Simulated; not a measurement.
## Bands by layer and vacuum level of monolayer TiCl3

Aim: the bands that angle-resolved photoemission would see on monolayer TiCl3, and the vacuum level.

Program: an electronic-structure code. Level of theory: DFT, LDA, plane-wave PAW, default files, scalar-relativistic. Results are calculated unless marked as measured.

**1. The structure**

It takes space group P-31m (No. 162, trigonal). The conventional cell has a = 6.138 Å, b = 6.138 Å, c = 6.350 Å, α = 90.00°, β = 90.00°, γ = 120.00°. Ti has 6 Cl at 2.43 Å nearest. Nearest to Cl lie 2 Ti at 2.43 Å. Farther neighbours and most contacts between anions are not listed.

**2. The crystal that the slab is cut from**

The crystal itself, as given and without relaxation, is the reference for what the surface changes.

The input, input.yaml:

```yaml
crystal:
  lattice:
    - [6.1384767305, 0.0, 0.0]
    - [-3.0692383652, 5.3160767891, 0.0]
    - [0.0, 0.0, 6.350038]
  atoms:
    - { symbol: Ti, position: [0.3333333333, 0.6666666667, 0.0] }
    - { symbol: Ti, position: [0.6666666667, 0.3333333333, 0.0] }
    - { symbol: Cl, position: [0.0, 0.64304001, 0.221929] }
    - { symbol: Cl, position: [0.64304001, 0.0, 0.221929] }
    - { symbol: Cl, position: [0.35695999, 0.0, 0.778071] }
    - { symbol: Cl, position: [0.0, 0.35695999, 0.778071] }
    - { symbol: Cl, position: [0.35695999, 0.35695999, 0.221929] }
    - { symbol: Cl, position: [0.64304001, 0.64304001, 0.778071] }
kpoints:
  mp_grid: { grid: [6, 6, 6] }
scf:
  occupations: { method: fermi_dirac, width: 0.05 }
  n_extra_bands: 12
hamiltonian:
  xc: lda
  pseudopotentials: { kind: paw }
output:
  forces: true
  stress: true
  efg: { contact_densities: true }
  dos:
    projected: true
    de: 0.05
    e_range: [-30, 12]
    nscf_kmesh: { grid: [12, 12, 10] }
```

The run is started by

```console
$ dft run input.yaml --threads 2 --pin off --max-ram 6144MiB --backend cpu --events-out ev --progress --plain --runs-dir out
```

Numbers of over 12 decimals in the logs are rounded to 6 here.

Log:

```text
scf.n_extra_bands = 12 over 33 filled bands (N_el = 66.0): the run solves 45 bands
Engine: dft, aarch64-unknown-linux-gnu
Pseudopotentials: kind: paw
Pseudopotential: Ti, paw, valence charge 12, recommended cutoff 420 eV (normal), Ti.paw
Pseudopotential: Cl, paw, valence charge 7, recommended cutoff 420 eV (normal), Cl.paw
Functional definition: SPW92
  exchange = slater_x
  correlation = pw_c
Crystal: 8 atoms, lattice volume = 207.218 Å³
Basis set: ecut = 420 eV, 4071 PW (Γ)
Bands: 45, of which v1, the nominal top of the filled ones, is band 33 counted from 1 (32 counted from 0)
Symmetry: 12 space group operations
Space group: P-31m (ITA 162), of the structure as read, at distance tolerance 5.9e-5 Å
k-points: 34 of 216
Non-local potential: Ti, projectors of the file, l = 0: 3, l = 1: 2, l = 2: 3, l = 3: 1
Non-local potential: Cl, projectors of the file, l = 0: 2, l = 1: 2, l = 2: 2
PAW form: soft (Blöchl's): semilocal exchange-correlation on the pseudo side does not see the compensation charge
PAW frozen core: Ti, regenerated for the run's functional, and the local potential with it (the file was generated under x = pbe(κ = 0.804, μ = 0.219515), c = pbe(β = 0.066725))
PAW frozen core: Cl, regenerated for the run's functional, and the local potential with it (the file was generated under x = pbe(κ = 0.804, μ = 0.219515), c = pbe(β = 0.066725))
PAW one-centre angular grid: Ti, 590 points (default); XC on 64 Gauss nodes
PAW one-centre angular grid: Cl, 110 points (default); XC on 64 Gauss nodes
Initial density: superposition of atomic densities (neutral atoms: chi_scale 0, normalization atom), corrected by the library's trained network
Initial wavefunctions: pseudopotential atomic-orbital guess
Functional: x = slater, c = lda
SCF iter   1: F=—  HF=-11177.432475 eV  |F-HF|=—  |Δ(HF+E_count)|=         —  Δρ=7.34e-3  dr2=1.65e-1  ethr=1.77e-3  ⟨swp⟩=6.7  Hψ=6738  notcnv=0  defer=36
preconditioner: auto → LDOS  [metal: Δε(μ)=0.007 eV  Ē_g=9.153 eV  σ=0.050 eV  W_gap=0.04  n_scr=28 (ndim 8)  ℏωp=18.2 eV  f_vac=0.150  D(μ)=14.43/eV (n_scr^D=150)  β→1.0]
SCF iter   2: F=—  HF=-11177.401976 eV  |F-HF|=—  |Δ(HF+E_count)|=   3.05e-2  Δρ=3.65e-3  dr2=2.39e-2  ethr=2.49e-4  ⟨swp⟩=2.1  Hψ=2762  notcnv=0  defer=102
SCF iter   3: F=—  HF=-11177.397711 eV  |F-HF|=—  |Δ(HF+E_count)|=   4.26e-3  Δρ=1.53e-3  dr2=1.10e-2  ethr=3.62e-5  ⟨swp⟩=2.1  Hψ=2796  notcnv=0  defer=102
SCF iter   4: F=—  HF=-11177.396416 eV  |F-HF|=—  |Δ(HF+E_count)|=   1.30e-3  Δρ=1.01e-3  dr2=3.02e-3  ethr=1.67e-5  ⟨swp⟩=2.0  Hψ=2081  notcnv=0  defer=102
SCF iter   5: F=—  HF=-11177.395872 eV  |F-HF|=—  |Δ(HF+E_count)|=   5.44e-4  Δρ=3.85e-4  dr2=4.30e-4  ethr=4.57e-6  ⟨swp⟩=2.9  Hψ=2715  notcnv=0  defer=102
SCF iter   6: F=—  HF=-11177.395777 eV  |F-HF|=—  |Δ(HF+E_count)|=   9.57e-5  Δρ=1.13e-4  dr2=2.22e-5  ethr=6.52e-7  ⟨swp⟩=2.0  Hψ=2082  notcnv=0  defer=102
SCF iter   7: F=—  HF=-11177.395837 eV  |F-HF|=—  |Δ(HF+E_count)|=   6.01e-5  Δρ=1.82e-5  dr2=6.49e-7  ethr=3.37e-8  ⟨swp⟩=2.1  Hψ=2076  notcnv=0  defer=102
SCF iter   8: F=-11177.395837 eV  HF=-11177.395837 eV  |F-HF|=3.58e-8  |Δ(HF+E_count)|=   4.52e-8  Δρ=7.38e-6  dr2=6.74e-8  ethr=1.52e-10  ⟨swp⟩=11.9  Hψ=7095  notcnv=0
SCF 1 converged in 8 iterations: F = -11177.395837 eV  dr2 = 6.74e-8
  greatest PAW one-centre occupation: 0.999 electrons in one spin orbital (limit 2), on the Ti atom at site 1 (counted from 0), in its partial waves of l = 0
NSCF: frozen V_eff on 162 k-points
SCF converged after 8 iterations
Free energy (F): -11177.395837 eV
Harris-Foulkes:  -11177.395837 eV  (|F-HF|=3.58e-8)
Internal energy: -11177.285871 eV  (E = F + TS)
E sigma→0 (E₀):  -11177.340854 eV
Entropy (-TS):   -0.109966 eV (-13.746 meV/atom)
Fermi energy:    4.347467 eV
--- Per-component energies (eV) ---
  E_band       = -709.405212
  E_kinetic    = 1501.394788
  E_local      = -5185.472612  (includes V_loc(G=0)·N_el)
  E_nonlocal   = 204.056873
  E_hartree    = 2032.693915
  E_xc         = -824.415549
  E_vxc        = -966.240124  (∫ρ·V_xc dr)
  E_paw        = -5746.997501  (= ΣΔE_a)
  E_vpaw       = -328.535036  (= ΣTr[D̂ρ^β])
  E_aug_tail   = 0.000807  (compensation charges beyond the density's cutoff)
  E_ewald      = -3160.341442
  E_core_change = 1.794851  (= ΣΔE_core)
  E_smearing   = -0.109966  (= −TS)
  E_closure    = -0.000000  (closes the sum)
  Σ components = -11177.395837   (vs F -11177.395837, Δ=0.00e0)
--- Forces (eV/Å), atoms counted from 1 ---
  atom   1  Ti     0.00000000     0.00000000     0.00000000
  atom   2  Ti     0.00000000     0.00000000    -0.00000000
  atom   3  Cl     0.09932114    -0.17202927    -0.42825329
  atom   4  Cl    -0.19864229     0.00000000    -0.42825329
  atom   5  Cl     0.19864229    -0.00000000     0.42825329
  atom   6  Cl    -0.09932114     0.17202927     0.42825329
  atom   7  Cl     0.09932114     0.17202927    -0.42825329
  atom   8  Cl    -0.09932114    -0.17202927     0.42825329
  max |Σ_I F_I| component: 1.11e-16 eV/Å
--- Stress (GPa, compression-positive) ---
       -5.100053       0.000000      -0.000000
        0.000000      -5.100053       0.000000
       -0.000000       0.000000      -3.729569
  P = ⅓ Tr σ = -4.6432 GPa (-46.432 kbar)
--- PAW observables at the nuclei: V_zz in 10²¹ V/m², potentials from the cell's mean, atoms counted from 1 ---
  atom   1  Ti V_zz =    -1.870745   η = 0.0000   by run symmetry: allowed
            electrostatic potential = -2520.577547 V   contact ρ = 56416.787068 e/Å³
  atom   2  Ti V_zz =    -1.870745   η = 0.0000   by run symmetry: allowed
            electrostatic potential = -2520.577547 V   contact ρ = 56416.787068 e/Å³
  atom   3  Cl V_zz =    -6.676628   η = 0.4171   by run symmetry: allowed
            electrostatic potential = -1772.684182 V   contact ρ = 23906.654608 e/Å³
  atom   4  Cl V_zz =    -6.676628   η = 0.4171   by run symmetry: allowed
            electrostatic potential = -1772.684182 V   contact ρ = 23906.654608 e/Å³
  atom   5  Cl V_zz =    -6.676628   η = 0.4171   by run symmetry: allowed
            electrostatic potential = -1772.684182 V   contact ρ = 23906.654608 e/Å³
  atom   6  Cl V_zz =    -6.676628   η = 0.4171   by run symmetry: allowed
            electrostatic potential = -1772.684182 V   contact ρ = 23906.654608 e/Å³
  atom   7  Cl V_zz =    -6.676628   η = 0.4171   by run symmetry: allowed
            electrostatic potential = -1772.684182 V   contact ρ = 23906.654608 e/Å³
  atom   8  Cl V_zz =    -6.676628   η = 0.4171   by run symmetry: allowed
            electrostatic potential = -1772.684182 V   contact ρ = 23906.654608 e/Å³
--- Band table (eV; the first three rows and the last of 34) ---
  k-point 0: bands = [... 29 lower, 1.1822, 1.4096, 1.4096, 4.5395, 4.5395, 4.5585, 4.6459, 4.8333, ... 8 higher]
  k-point 1: bands = [... 29 lower, 1.0557, 1.4048, 1.4048, 4.5294, 4.5294, 4.5966, 4.6490, 4.8151, ... 8 higher]
  k-point 2: bands = [... 29 lower, 1.1729, 1.3951, 1.3951, 4.5101, 4.5101, 4.6551, 4.6581, 4.7771, ... 8 higher]
  k-point 33: bands = [... 29 lower, 0.8140, 1.2343, 1.2343, 4.3099, 4.3099, 4.5158, 4.6422, 4.9647, ... 8 higher]
```

It took 40 s on 2 threads of Arm Neoverse V2, shared host; peak memory 0.89 GiB; 79 s of CPU time.

Reading the cycles: dr2 is the Hartree energy of the density residual (eV), the measure of convergence; HF is the Harris–Foulkes estimate of the energy, which meets the free energy F at convergence.

This run has no spin polarisation, although Ti can carry a moment.

Numbers from this step:

```yaml
free_energy: -11177.3958 eV
energy_at_zero_smearing: -11177.3409 eV
smearing_term_ts: 0.1100 eV
fermi_energy: 4.347 eV
symmetry_operations: 12
pressure: -4.643 GPa
zero_of_energy: Fermi level
share_of_occupied_states_in_no_projected_shell: 0.006 of the occupied states in the window
dos_at_the_fermi_level: 17.59 states/eV/cell
```

The DOS has structure finer than the step of the table below, so its rows give means over 1 eV, whole bins alone (the curve runs from -18.1 to 5.17 eV). Peaks (eV: height): total -15.8: 55.5, 0.0: 22.2, 0.3: 24.7, 2.0: 30.4; Cl 3p -5.4: 18.4, -5.0: 13.4, -3.8: 13.4, -3.1: 17.1; Ti 3d 0.0: 19.1, 0.3: 21.4, 0.6: 19.0, 2.0: 21.5; Ti 4s -16.3: 1.21, -16.0: 0.569, -6.1: 1.89, -5.7: 0.914; Ti 4p* -5.4: 0.297, 0.0: 0.454, 0.3: 0.375, 2.0: 0.924.

* holds the states left over by the projection beside any projected weight of its own. Table of DOS by E, zero at the Fermi level; means over each step; values in states/eV/cell:

| E (eV) | total | Cl 3p | Ti 3d | Ti 4s | Ti 4p* | Cl 3s |
| --- | --- | --- | --- | --- | --- | --- |
| -17 | 0.469 | 0.00288 | 4.9e-4 | 0.105 | 3.0e-4 | 0.360 |
| -16 | 11.5 | 0.0599 | 0.317 | 0.400 | 0.0338 | 10.7 |
| -15 | 0 | 0 | 0 | 0 | 0 | 0 |
| -14 | 0 | 0 | 0 | 0 | 0 | 0 |
| -13 | 0 | 0 | 0 | 0 | 0 | 0 |
| -12 | 0 | 0 | 0 | 0 | 0 | 0 |
| -11 | 0 | 0 | 0 | 0 | 0 | 0 |
| -10 | 0 | 0 | 0 | 0 | 0 | 0 |
| -9 | 0 | 0 | 0 | 0 | 0 | 0 |
| -8 | 0 | 0 | 0 | 0 | 0 | 0 |
| -7 | 0 | 0 | 0 | 0 | 0 | 0 |
| -6 | 5.63 | 4.59 | 0.427 | 0.425 | 0.0564 | 0.132 |
| -5 | 12.3 | 10.2 | 1.81 | 0.0471 | 0.147 | 0.0758 |
| -4 | 10.8 | 9.88 | 0.768 | 0.0335 | 0.0881 | 0.0723 |
| -3 | 7.26 | 6.99 | 0.204 | 0.0125 | 0.0424 | 0.0113 |
| -2 | 0 | 0 | 0 | 0 | 0 | 0 |
| -1 | 0 | 0 | 0 | 0 | 0 | 0 |
| 0 | 8.78 | 1.02 | 7.58 | 0.0209 | 0.148 | 0.00782 |
| 1 | 3.22 | 0.344 | 2.82 | 0.0171 | 0.0349 | 0.00248 |
| 2 | 8.00 | 1.88 | 5.63 | 0.00761 | 0.254 | 0.232 |
| 3 | 0 | 0 | 0 | 0 | 0 | 0 |
| 4 | 0.224 | 0.0163 | 0.00122 | 0.132 | 0.0412 | 0.0338 |

Simulated valence spectra by photon energy, shown to 13 eV, since a deeper line would dwarf them at some energies; the 100 % can be that line's tail at the edge; this run's widths, added to any smearing of the DOS itself: Gaussian 0.3 eV, Lorentzian 0.2 eV. Table of intensity by binding energy, zero at the Fermi level; values in % of the maximum within 13 eV:

| binding energy (eV) | 21.2 eV | 40.8 eV | 150 eV | 1486.7 eV | 5414.7 eV |
| --- | --- | --- | --- | --- | --- |
| -1.0 | 0.786 | 1.88 | 1.09 | 0.540 | 0.535 |
| -0.5 | 2.42 | 7.63 | 3.77 | 1.21 | 0.967 |
| 0.0 | 26.0 | 93.8 | 43.0 | 10.2 | 6.35 |
| 0.5 | 3.86 | 12.1 | 5.99 | 1.93 | 1.52 |
| 1.0 | 1.49 | 2.53 | 1.84 | 1.21 | 1.20 |
| 1.5 | 1.64 | 1.54 | 1.74 | 1.58 | 1.61 |
| 2.0 | 2.60 | 1.60 | 2.57 | 2.65 | 2.67 |
| 2.5 | 6.59 | 2.94 | 6.22 | 6.81 | 6.69 |
| 3.0 | 58.9 | 20.7 | 54.2 | 61.2 | 58.6 |
| 3.5 | 92.9 | 36.5 | 86.5 | 96.3 | 93.2 |
| 4.0 | 80.7 | 41.5 | 77.6 | 82.8 | 82.1 |
| 4.5 | 65.6 | 48.6 | 66.5 | 65.0 | 65.2 |
| 5.0 | 90.6 | 74.5 | 93.5 | 87.8 | 86.6 |
| 5.5 | 92.5 | 61.1 | 92.3 | 94.1 | 96.7 |
| 6.0 | 39.8 | 22.8 | 39.6 | 45.6 | 57.0 |
| 6.5 | 8.26 | 4.85 | 8.23 | 9.28 | 11.3 |
| 7.0 | 2.40 | 1.54 | 2.43 | 2.67 | 3.21 |
| 7.5 | 1.35 | 0.892 | 1.38 | 1.55 | 1.94 |
| 8.0 | 0.898 | 0.607 | 0.934 | 1.09 | 1.46 |
| 8.5 | 0.649 | 0.450 | 0.691 | 0.846 | 1.24 |
| 9.0 | 0.494 | 0.354 | 0.544 | 0.712 | 1.14 |
| 9.5 | 0.391 | 0.292 | 0.449 | 0.638 | 1.13 |
| 10.0 | 0.318 | 0.250 | 0.386 | 0.604 | 1.17 |
| 10.5 | 0.264 | 0.223 | 0.345 | 0.603 | 1.27 |
| 11.0 | 0.223 | 0.206 | 0.322 | 0.633 | 1.44 |
| 11.5 | - | 0.199 | 0.314 | 0.697 | 1.70 |
| 12.0 | - | 0.202 | 0.322 | 0.809 | 2.08 |
| 12.5 | - | 0.217 | 0.352 | 0.992 | 2.66 |

Recipe: projected DOS times atomic cross section and asymmetry factor (unpolarised light, 54.7° from the beam), occupied states only, Fermi edge at 300 K, a Lorentzian width of 0.2 eV growing by 0 eV per eV of binding energy, and a resolution of 0.3 eV. Curves are cut 10 eV under the photon energy, above any shell that the free atom's threshold puts out of reach, or at the lower edge of the window: 11.2 eV at 21.2 eV, 18.1 eV at 40.8 eV, 18.1 eV at 150 eV, 18.1 eV at 1486.7 eV and 18.1 eV at 5414.7 eV. Matrix elements of the solid and inelastic losses aren't modelled, nor non-dipole terms, which matter above 3 keV.

How the area divides among the shells (%):

| shell | 21.2 eV | 40.8 eV | 150 eV | 1486.7 eV | 5414.7 eV |
| --- | --- | --- | --- | --- | --- |
| Ti 4s | 0.0 | 0.4 | 0.3 | 0.9 | 1.5 |
| Ti 3d | 12.8 | 63.2 | 19.0 | 1.8 | 0.3 |
| Cl 3s | 0.0 | 12.9 | 19.4 | 52.3 | 77.1 |
| Cl 3p | 87.2 | 23.4 | 61.3 | 44.9 | 21.1 |

At the Fermi level the DOS is 17.59 states/eV a cell, and on the broadened curves Ti 3d holds 86 % of the total there.

[end of part 1 of 4]

[Logs are printed without paths, hosts, clocks, repeated set-up lines and the standing remarks that a program may print on its own settings, such as how far it seeks lower states.]

[Hosts, paths, dates, database ids (printed as entryN), source tags and the programs' standing remarks are cut or masked in the printed files.]

[Maps of the electrostatic potential energy from the program leave out the sawtooth potential of an applied field or a dipole correction, so their vacuum need not be flat; work functions include it.]
